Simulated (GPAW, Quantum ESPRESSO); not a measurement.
# O K-edge XANES of HfPbO3 (Pm-3m), part 4 of 4

Aim: the O K edge of HfPbO3 (Pm-3m) by two routes, a Lanczos recursion (XSpectra) and a sum over empty bands (GPAW), to see which features are robust.

Quantum ESPRESSO 7.5 and GPAW 26.7.0; core-hole supercells, plane-wave PAW LDA.

So far. Step 12 (Ground state of the crystal (GPAW)): The mesh shows a gap of 2.25 eV, so the hole is first treated in a charged cell, without the excited electron. Step 13 (Spectrum without a core hole, O atom 3 (GPAW)): Main maxima below 24 eV (height): 2.8 eV (2.53), 4.1 eV (1.46), 10.6 eV (2.14) and 16.8 eV (1.13). 

### 15. Spectrum with FCH, O atom 3 (GPAW)

Level of this step: X-ray absorption from dipole matrix elements to empty bands, plane-wave PAW LDA (GPAW).

The holes are 5.9 Å apart. The excited electron is left out and a uniform background balances the charge. After the field has converged, empty bands are computed with the density fixed and the dipole matrix elements are summed.

The input, xas.py:

```python
import numpy as np
from ase import Atoms
from ase.parallel import parprint, paropen
from gpaw import GPAW, PW, FermiDirac, Mixer, MixerDif, setup_paths
from gpaw.test import gen
setup_paths.insert(0, '.')
gen('O', name='fch1s', xcname='LDA', corehole=(1, 0, 1), write_xml=True)
from gpaw.mpi import world
world.barrier()

atoms = Atoms('Pb2Hf2O6',
    cell=[[4.155481, 0, 4.155481],
     [0, 4.155481, 4.155481],
     [-4.155481, 0, 4.155481]],
    scaled_positions=[[0, 0, 0],
     [0.5, 0, 0.5],
     [0.25, 0.5, 0.75],
     [0.75, 0.5, 0.25],
     [0, 0.5, 0.5],
     [0.5, 0.5, 0],
     [0.5, 0, 0],
     [0, 0, 0.5],
     [0, 0.5, 0],
     [0.5, 0.5, 0.5]],
    pbc=True)
atoms.calc = calc = GPAW(legacy_gpaw=True, mode=PW(500), xc='LDA', setups={4: 'fch1s'},
    kpts={'size': (4, 4, 4), 'gamma': True}, occupations=FermiDirac(0.02),
    charge=0, mixer=Mixer(0.1, 5, 50), maxiter=150,
    convergence={'density': 0.0001}, txt='scf.txt')
energy = atoms.get_potential_energy() + calc.get_reference_energy()
ef = calc.get_fermi_level()
out = dict(energy=energy, fermi=ef, forces=atoms.get_forces().tolist())
parprint(f'all-electron energy {energy:.4f} eV, Fermi level {ef:.4f} eV')
ev = np.array([[calc.get_eigenvalues(k, s) for k in range(len(calc.get_ibz_k_points()))] for s in range(calc.get_number_of_spins())])
out['homo'], out['lumo'], out['counts'] = ev[ev < ef].max(), ev[ev > ef].min(), sorted(set((ev < ef).sum((0, 2)).tolist()))
out['filled'] = (ev[:, 0] < ef).sum(1).tolist()

from ase.units import Ha
from gpaw.xas import dipole_matrix_elements
nb = int(calc.get_number_of_electrons() / 2) + 98
top, nb = nb, nb + 8 + nb // 12
nscf = calc.fixed_density(kpts={'size': (6, 6, 6), 'gamma': True}, nbands=nb,
    convergence={'bands': top, 'eigenstates': 1e-5}, maxiter=60, txt='nscf.txt')
cell = atoms.cell.array
ops = [cell.T @ U.T @ np.linalg.inv(cell.T) for U in nscf.wfs.kd.symmetry.op_scc]
filled = [44]  # bands filled in the ground state, by spin
E = np.arange(-6, 34, 0.1)
fwhm = np.interp(E, [4, 25], [0.9, 3.5])
Y, X, zero, highest = 0, 0, 1e9, 1e9
for spin in range(nscf.get_number_of_spins()):
    wfs = nscf.wfs
    A = dipole_matrix_elements(wfs.setups[4])
    eps = np.zeros((wfs.kd.nibzkpts, nb))
    d = np.zeros((3, A.shape[1], wfs.kd.nibzkpts, nb), complex)
    for kpt in wfs.kpt_u:
        if kpt.s == spin and 4 in kpt.P_ani:
            eps[kpt.k] = kpt.eps_n * Ha
            d[:, :, kpt.k] = (kpt.weight * wfs.nspins / 2) ** 0.5 * np.inner(A, kpt.P_ani[4])
    world.sum(eps)
    world.sum(d)
    T = np.einsum('amkn,bmkn->abkn', d, d.conj()).real
    T = sum(np.einsum('ai,ijkn,bj->abkn', R, T, R) for R in ops) / len(ops)
    empty = np.ones_like(eps, bool) & (np.arange(nb) >= filled[spin])
    zero, highest = min(zero, eps[empty].min()), min(highest, eps[:, top - 1].min())
    lines = [(eps, T, empty)] if spin == 0 else lines + [(eps, T, empty)]
for eps, T, empty in lines:
    f = np.einsum('aakn->akn', T).reshape(3, -1)
    x = eps.ravel() - zero
    w = np.interp(x, E, fwhm) / 2.35482
    g = np.exp(-0.5 * ((E[:, None] - x) / w) ** 2) / (w * (2 * np.pi) ** 0.5)
    Y = Y + (f * empty.ravel()) @ g.T
    X = X + (f * ~empty.ravel()) @ g.T
out.update(E=E.round(2).tolist(), xas=Y.tolist(), xes=X.tolist(), zero=zero, valid=highest - zero, nk=len(eps), nb=nb)
for i in range(0, len(E), 10):
    parprint(f'{E[i]:7.2f}', *(f'{v:10.3e}' for v in Y[:, i]))
import json
with paropen('out.json', 'w') as f:
    json.dump(out, f)
```

Launch:

```sh
$ OMP_NUM_THREADS=1 mpirun -n 4 gpaw python xas.py
```

Numbers of over 12 decimals in the logs are rounded to 6 here.

The program printed:

```text
Input parameters:
  convergence: {density: 0.0001}
  kpts: {gamma: True,
         size: (4, 4, 4)}
  maxiter: 150
  mixer: {backend: pulay,
          beta: 0.1,
          method: separate,
          nmaxold: 5,
          weight: 50}
  mode: {ecut: 500.0,
         name: pw}
  occupations: {fixmagmom: False,
                name: fermi-dirac,
                width: 0.02}
  setups: {4: fch1s}

Initialize ...

[... PAW data sets ...]

Reference energy: -1964841.305923  # eV

Spin-paired calculation

[... convergence settings ...]
Symmetries present (total): 8
  [... symmetry matrices ...]

64 k-points: 4 x 4 x 4 Monkhorst-Pack grid + [1/8,1/8,1/8]
18 k-points in the irreducible part of the Brillouin zone
       k-points in crystal coordinates                weights
   0:     0.00000000    0.00000000    0.00000000          1/64
   1:     0.25000000   -0.25000000   -0.25000000          2/64
   2:     0.25000000   -0.25000000    0.25000000          2/64
   3:     0.25000000    0.00000000   -0.25000000          4/64
   4:     0.25000000    0.00000000    0.00000000          4/64
   5:     0.25000000    0.25000000   -0.25000000          2/64
   6:     0.25000000    0.25000000    0.00000000          4/64
   7:     0.25000000    0.25000000    0.25000000          2/64
   8:     0.50000000    0.00000000    0.00000000          2/64
   9:     0.50000000    0.00000000    0.25000000          8/64
          ...
  17:     0.50000000    0.50000000    0.50000000          1/64

Wave functions: Plane wave expansion
  Cutoff energy: 500.000 eV
  Number of coefficients (min, max): 3612, 3695
  Pulay-stress correction: 0.000000 eV/Ang^3 (de/decut=0.000000)
  Using FFTW library
  Wavefunction extrapolation:
    Improved wavefunction reuse through dual PAW basis

Occupation numbers: Fermi-Dirac:
  width: 0.0200  # eV

Eigensolver
   Davidson(niter=2)

Densities:
  Coarse grid: 32*32*32 grid
  Fine grid: 64*64*64 grid
  Total Charge: 1.000000

Density mixing:
  Method: separate
  Backend: pulay
  Linear mixing parameter: 0.1
  old densities: 5
  Width of damping distribution: 1.1
  Damping of long wavelength oscillations: 50

[... Hamiltonian set-up ...]
Number of atoms: 10
Number of atomic orbitals: 68
Number of bands in calculation: 57
Number of valence electrons: 88
Bands to converge: occupied

... initialized

Initializing position-dependent things.

Density initialized from atomic densities
Creating initial wave functions:
  57 bands from LCAO basis set

         Hf   O    Hf

         O         O

            Pb
              O

       O         O

            Pb

Atomic positions and initial magnetic moments

Positions:
   0 Pb     0.000000    0.000000    0.000000    ( 0.0000,  0.0000,  0.0000)
   1 Pb     0.000000    0.000000    4.155481    ( 0.0000,  0.0000,  0.0000)
   2 Hf    -2.077740    2.077740    6.233221    ( 0.0000,  0.0000,  0.0000)
   3 Hf     2.077740    2.077740    6.233222    ( 0.0000,  0.0000,  0.0000)
   4 O     -2.077740    2.077740    4.155481    ( 0.0000,  0.0000,  0.0000)
   5 O      2.077740    2.077740    4.155481    ( 0.0000,  0.0000,  0.0000)
   6 O      2.077740    0.000000    2.077740    ( 0.0000,  0.0000,  0.0000)
   7 O     -2.077740    0.000000    2.077740    ( 0.0000,  0.0000,  0.0000)
   8 O      0.000000    2.077740    2.077740    ( 0.0000,  0.0000,  0.0000)
   9 O      0.000000    2.077740    6.233221    ( 0.0000,  0.0000,  0.0000)

Unit cell:
           periodic     x           y           z      points  spacing
  1. axis:    yes    4.155481    0.000000    4.155481    32     0.1499
  2. axis:    yes    0.000000    4.155481    4.155481    32     0.1299
  3. axis:    yes   -4.155481    0.000000    4.155481    32     0.1499

  Lengths:   5.876738   5.876738   5.876738
  Angles:   60.000000  90.000000  60.000000

Effective grid spacing dv^(1/3) = 0.1636

iter:   1  -128.350636
iter:   2  -119.804691   -0.65  -0.92
iter:   3  -110.213498   -0.10  -1.02
iter:   4  -110.231835   -1.32  -1.36
iter:   5  -109.422037   -1.00  -1.40
iter:   6  -109.356823   -1.36  -1.80
iter:   7  -109.243674   -2.54  -1.82
iter:   8  -109.237891   -2.75  -2.37
iter:   9  -109.228480c  -3.15  -2.45
iter:  10  -109.227960c  -4.53  -3.15
iter:  11  -109.227731c  -5.42  -3.36
iter:  12  -109.227576c  -5.32  -3.46
iter:  13  -109.227491c  -4.91  -3.65
iter:  14  -109.227471c  -5.88  -3.77
iter:  15  -109.227470c  -6.38  -3.91
iter:  16  -109.227468c  -6.21  -4.01c
iter:  17  -109.227466c  -6.82  -4.42c
iter:  18  -109.227466c  -8.25c -4.71c

Converged after 18 iterations.

Dipole moment: (0.000000, 0.000000, -0.000000) |e|*Ang

Energy contributions relative to reference atoms: (reference = -1964841.305923)

Kinetic:        +29.466784
Potential:      -65.127343
External:        +0.000000
XC:             -73.167260
Entropy (-ST):   -0.000000
Local:           -0.399647
SIC:             +0.000000
--------------------------
Free energy:   -109.227466
Extrapolated:  -109.227466

Showing only first 2 kpts
 Kpt  Band  Eigenvalues  Occupancy
  0    42      5.67989    2.00000
  0    43      5.92527    2.00000
  0    44      9.70890    0.00000
  0    45      9.70892    0.00000

  1    42      5.34065    2.00000
  1    43      5.42370    2.00000
  1    44      9.43556    0.00000
[...]
Fermi level: 6.75676

Gap: 2.026 eV
Transition (v -> c):
  (s=0, k=17, n=43, [0.50, 0.50, 0.50]) -> (s=0, k=10, n=44, [0.50, 0.00, 0.50])
Direct/indirect transitions are different
Direct gap: 2.219 eV
Transition at: (s=0, k=10, n=43, [0.50, 0.00, 0.50])

Forces in eV/Ang:
  0 Pb    0.00000    0.00000    0.00000
  1 Pb    0.00000    0.00000    0.00000
  2 Hf    0.00000    0.00000    3.20310
  3 Hf    0.00000   -0.00000   -3.20310
  4 O     0.00000   -0.00000    0.00000
  5 O     0.00000   -0.00000    0.00000
  6 O     0.00000    0.00000   -0.00000
  7 O     0.00000   -0.00000    0.00000
  8 O     0.00000    0.00000    0.00000
  9 O     0.00000    0.00000   -0.00000
Scalar-relativistic atomic LDA calculation for O (Oxygen, Z=8)
Core hole in 1s state (1s occupation: 1.0)
300 radial gridpoints.
|------------------------------------------------|
|------------------------------------------------|
[... the atom generator's iteration count ...]

Energy contributions:
-------------------------
Kinetic:      +54.046737
XC:            -5.876031
Potential:   -102.458324
-------------------------
Total:        -54.287618

state      eigenvalue         ekin         rmax
-----------------------------------------------
1s^1.0 :   -21.731873    30.611423        0.127
2s^2.0 :    -1.594915     4.066245        0.801
2p^4.0 :    -1.067100     3.825706        0.682
-----------------------------------------------
(units: Bohr and Hartree)

Generating PAW setup
Kinetic energy of the core from tauc = 30.636371
Cutoffs:
rc(s)=1.300
rc(p)=1.130
rc(d)=1.170
rc(vbar)=1.300
rc(comp)=1.260
rc(nct)=1.300

Kinetic energy of the core states: 30.611423
Charge: 1.0
Core electrons: 1.0
Valence electrons: 6.0
Pseudo-core charge: 0.000198
Shape function alpha=6.299
Pseudo-electron charge 5.280306
state    eigenvalue         norm
--------------------------------
2s(2) :    -1.594915     1.065643
*s    :    -0.594915
2p(4) :    -1.067100     0.787205
*p    :    -0.067100
*d    :     0.000000
--------------------------------

Diagonalizing with gridspacing h=0.050

state   all-electron     PAW
-------------------------------
2s:      -1.594915    -1.596334
2p:      -1.067100    -1.073375
*d:                   -0.060686
*f:                   -0.013559
-------------------------------
all-electron energy -1964950.5334 eV, Fermi level 6.7568 eV
[...]
31.00  6.746e-05  6.746e-05  8.384e-05
  32.00  6.256e-05  6.256e-05  9.704e-05
  33.00  5.703e-05  5.703e-05  9.922e-05
```

The O K spectrum, O atom 3, full core hole (charged cell) (energy from the lowest empty level; intensity scaled to a mean of 1 over the first 20 eV):

```csv
E (eV),intensity
-2.00,0.00
-1.25,0.00
-0.50,0.00
0.25,0.18
1.00,1.17
1.75,1.87
2.50,1.24
3.25,0.88
4.00,0.89
4.75,0.67
5.50,0.24
6.25,0.41
7.00,0.83
7.75,1.22
8.50,1.97
9.25,2.46
10.00,1.82
10.75,1.19
11.50,0.95
12.25,0.77
13.00,0.60
13.75,0.57
14.50,0.71
15.25,0.99
16.00,1.20
16.75,1.17
17.50,0.96
18.25,0.72
19.00,0.54
19.75,0.42
20.50,0.36
21.25,0.33
22.00,0.33
22.75,0.36
23.50,0.42
24.25,0.49
25.00,0.56
25.75,0.62
26.50,0.68
27.25,0.73
28.00,0.80
28.75,0.89
29.50,0.98
30.25,1.07
31.00,1.14
31.75,1.16
```

Main maxima below 24 eV (height): 1.8 eV (1.87), 9.2 eV (2.47) and 16.3 eV (1.22). 

The hole costs E(hole) − E(ground) = 525.64 eV, and the lowest empty level of the hole cell on the spectrum's mesh lies at 8.01 eV, which puts the zero at 533.65 eV. With the free-atom term of -8.83 eV for this edge, the photon energy is 524.82 eV.

### 16. Excitation energy, O atom 3 (GPAW)

With the excited electron kept in the cell the system stays neutral, and the energy difference is an excitation energy by itself. In a small cell that electron takes up a good share of the lowest empty band, or all of one, which shifts the value from the true onset.

Changed against the first core-hole run: core hole to XCH, with the smearing that suits a partly filled band.

The input, scf.py:

```python
import numpy as np
from ase import Atoms
from ase.parallel import parprint, paropen
from gpaw import GPAW, PW, FermiDirac, Mixer, MixerDif, setup_paths
from gpaw.test import gen
setup_paths.insert(0, '.')
gen('O', name='fch1s', xcname='LDA', corehole=(1, 0, 1), write_xml=True)
from gpaw.mpi import world
world.barrier()

atoms = Atoms('Pb2Hf2O6',
    cell=[[4.155481, 0, 4.155481],
     [0, 4.155481, 4.155481],
     [-4.155481, 0, 4.155481]],
    scaled_positions=[[0, 0, 0],
     [0.5, 0, 0.5],
     [0.25, 0.5, 0.75],
     [0.75, 0.5, 0.25],
     [0, 0.5, 0.5],
     [0.5, 0.5, 0],
     [0.5, 0, 0],
     [0, 0, 0.5],
     [0, 0.5, 0],
     [0.5, 0.5, 0.5]],
    pbc=True)
atoms.calc = calc = GPAW(legacy_gpaw=True, mode=PW(500), xc='LDA', setups={4: 'fch1s'},
    kpts={'size': (4, 4, 4), 'gamma': True}, occupations=FermiDirac(0.04),
    charge=-1, mixer=Mixer(0.1, 5, 50), maxiter=150,
    convergence={'density': 0.0001}, txt='scf.txt')
energy = atoms.get_potential_energy() + calc.get_reference_energy()
ef = calc.get_fermi_level()
out = dict(energy=energy, fermi=ef, forces=atoms.get_forces().tolist())
parprint(f'all-electron energy {energy:.4f} eV, Fermi level {ef:.4f} eV')
ev = np.array([[calc.get_eigenvalues(k, s) for k in range(len(calc.get_ibz_k_points()))] for s in range(calc.get_number_of_spins())])
out['homo'], out['lumo'], out['counts'] = ev[ev < ef].max(), ev[ev > ef].min(), sorted(set((ev < ef).sum((0, 2)).tolist()))
out['filled'] = (ev[:, 0] < ef).sum(1).tolist()
import json
with paropen('out.json', 'w') as f:
    json.dump(out, f)
```

Launch:

```sh
$ OMP_NUM_THREADS=1 mpirun -n 4 gpaw python scf.py
```

The program printed:

```text
Input parameters:
  charge: -1
  convergence: {density: 0.0001}
  kpts: {gamma: True,
         size: (4, 4, 4)}
  maxiter: 150
  mixer: {backend: pulay,
          beta: 0.1,
          method: separate,
          nmaxold: 5,
          weight: 50}
  mode: {ecut: 500.0,
         name: pw}
  occupations: {fixmagmom: False,
                name: fermi-dirac,
                width: 0.04}
  setups: {4: fch1s}

Initialize ...

[...]
2s(2) :    -1.594915     1.065643
*s    :    -0.594915
2p(4) :    -1.067100     0.787205
*p    :    -0.067100
*d    :     0.000000
--------------------------------

Diagonalizing with gridspacing h=0.050

state   all-electron     PAW
-------------------------------
2s:      -1.594915    -1.596334
2p:      -1.067100    -1.073375
*d:                   -0.060686
*f:                   -0.013559
-------------------------------
all-electron energy -1964941.8089 eV, Fermi level 8.9231 eV
[key lines of the parts left out:]
Converged after 15 iterations.
Dipole moment: (0.000000, 0.000000, -0.000000) |e|*Ang
Free energy:   -100.509787
Fermi level: 8.92308
```

The total-energy difference is 534.37 eV. With the free-atom term of -8.83 eV for this edge, the photon energy is 525.54 eV.

### 17. The two programs side by side

The line shapes differ (Lorentzian half width 0.4 eV up to 4 eV, rising linearly to 1.75 eV at 25 eV (not a setting of the program: the run's 0.4 eV curve was folded afterwards with a further Lorentzian above 4 eV), against Gaussian full width 0.9 eV up to 4 eV, rising linearly to 3.5 eV at 25 eV), so both get a further Gaussian of 1.5 eV full width before they are compared; the Lorentzian tails remain.

```csv
E (eV),XSpectra,GPAW
-2.00,0.08,0.00
-1.25,0.12,0.01
-0.50,0.23,0.08
0.25,0.53,0.42
1.00,1.03,1.06
1.75,1.36,1.47
2.50,1.27,1.30
3.25,1.07,0.99
4.00,0.95,0.83
4.75,0.79,0.62
5.50,0.65,0.42
6.25,0.72,0.50
7.00,0.98,0.84
7.75,1.33,1.32
8.50,1.69,1.87
9.25,1.83,2.12
10.00,1.60,1.80
10.75,1.27,1.31
11.50,1.03,0.98
12.25,0.86,0.78
13.00,0.76,0.65
13.75,0.74,0.63
14.50,0.79,0.75
15.25,0.89,0.96
16.00,0.96,1.12
16.75,0.94,1.11
17.50,0.84,0.95
18.25,0.71,0.74
19.00,0.59,0.56
19.75,0.51,0.44
20.50,0.46,0.37
21.25,0.44,0.34
22.00,0.44,0.34
22.75,0.46,0.37
23.50,0.49,0.42
24.25,0.53,0.49
25.00,0.57,0.56
25.75,0.61,0.62
26.50,0.65,0.68
27.25,0.70,0.74
28.00,0.77,0.81
28.75,0.84,0.89
29.50,0.92,0.98
30.25,0.97,1.07
31.00,0.99,1.12
31.75,0.95,1.14
```

```csv
,XSpectra,GPAW
k mesh of the spectrum,6×6×6,6×6×6
cutoff (eV),680,500
"highest intensity below 16 eV after the common broadening, eV (height)",9.1 (1.84),9.2 (2.12)
"zero, corrected photon energy (eV)",524.7,524.8
"core time, hole field and spectrum",23 min,–
```

### 18. With and without the hole

XSpectra's curves. Both curves are counted from their own zero, so only the shift of weight within the empty states shows.

```csv
E (eV),no hole,FCH
-2.0,0.05,0.06
-1.0,0.09,0.10
0.0,0.20,0.24
1.0,0.65,1.09
2.0,1.62,1.55
3.0,1.75,0.98
4.0,1.33,0.89
5.0,0.90,0.66
6.0,0.30,0.43
7.0,0.39,0.94
8.0,0.60,1.40
9.0,1.04,2.60
10.0,1.98,1.66
11.0,2.14,1.15
12.0,1.16,0.87
13.0,0.76,0.62
14.0,0.55,0.60
15.0,0.76,0.77
16.0,1.10,1.34
17.0,1.22,1.16
18.0,0.87,0.76
19.0,0.67,0.54
20.0,0.34,0.35
21.0,0.33,0.31
22.0,0.33,0.39
23.0,0.30,0.35
24.0,0.50,0.52
25.0,0.51,0.60
26.0,0.47,0.66
27.0,0.45,0.60
28.0,0.52,0.78
29.0,0.66,0.99
30.0,0.75,1.21
31.0,1.19,1.47
32.0,1.25,1.23
```

With each curve scaled to its own mean, the area from −2 to 6 eV with the hole is 5.7 against 6.7, and the centre of weight from −1 to 20 eV moves by -0.0 eV (first and strongest maxima below 20 eV: 2.6 eV (2.10), 9.8 eV (2.00) and 10.7 eV (2.26) without the hole, 1.8 eV (1.61), 9.1 eV (2.70) and 15.8 eV (1.37) with it): the weight at the onset falls, probably as the absorber's own filled states drop away from the neighbours' empty ones and mix less with them.

### 19. Summary of results

| Quantity | Value |
| --- | --- |
| absorber and edge | O K, atom 3 of the ground-state input (counted from 1) |
| surroundings | 2 Hf at 2.08 Å (linear, site symmetry 4/mmm) |
| highest intensity below 16 eV (XSpectra, narrow line) | 9.1 eV above the zero, height 2.70 |
| photon energy of the zero, with the added terms | 524.7 eV (raw 533.5 eV; LDA puts this hole about 4 eV below PBE, itself good to a few eV) |

What this shows: The two programs agree on the overall shape: 13 % r.m.s. remains over the first 14 eV after a relative shift of 0.0 eV, and their photon-energy zeros differ by 0.1 eV. What differs may come from the PAW partial waves, meshes, cutoffs and line shapes. In XSpectra the O K edge of atom 3, with 2 Hf at 2.08 Å (linear, site symmetry 4/mmm), has its highest intensity of the first 16 eV at 9.1 eV above the zero, near 534 eV in photon energy (LDA puts this hole about 4 eV below PBE, itself good to a few eV), 2.7 times the mean level of the first 20 eV (Lorentzian half width 0.4 eV). In XSpectra: With each curve scaled to its own mean, the area from −2 to 6 eV with the hole is 5.7 against 6.7, and the centre of weight from −1 to 20 eV moves by -0.0 eV (first and strongest maxima below 20 eV: 2.6 eV (2.10), 9.8 eV (2.00) and 10.7 eV (2.26) without the hole, 1.8 eV (1.61), 9.1 eV (2.70) and 15.8 eV (1.37) with it): the weight at the onset falls, probably as the absorber's own filled states drop away from the neighbours' empty ones and mix less with them. In GPAW: With each curve scaled to its own mean, the area from −2 to 6 eV with the hole is 5.4 against 6.7, and the centre of weight from −1 to 20 eV moves by -0.1 eV (first and strongest maxima below 20 eV: 2.8 eV (2.53), 4.1 eV (1.46) and 10.6 eV (2.14) without the hole, 1.8 eV (1.87), 9.2 eV (2.47) and 16.3 eV (1.22) with it): the weight at the onset falls, probably as the absorber's own filled states drop away from the neighbours' empty ones and mix less with them. In XSpectra the neutral-cell energy lies +0.7 eV from the charged-cell zero, a gap made of the charged-cell error and of where the added electron settles. In GPAW the neutral-cell energy lies +0.7 eV from the charged-cell zero, a gap made of the charged-cell error and of where the added electron settles. The holes are only 5.9 Å apart, so the shape is probably not converged with cell size; no larger cell was run here. The structure is a computed Materials Project entry and may be a hypothetical form.

[Banner, clock and machine lines of the logs are left out without a mark of their own.]

[Logs are printed without paths, hosts, clocks, repeated set-up lines and the standing remarks that a program may print on its own settings, such as how far it seeks lower states.]

[Hosts, paths, dates, database ids (printed as entryN), source tags and the programs' standing remarks are cut or masked in the printed files.]

[Lists of maxima count a maximum above −3 eV only where it reaches 4 % of the highest in the window and stands out from its surroundings by 2 % of it (1.5 % where it reaches 55 %); shoulders and weaker maxima are passed over, and of the rest the first, up to two pre-edge ones and the few strongest are named.]
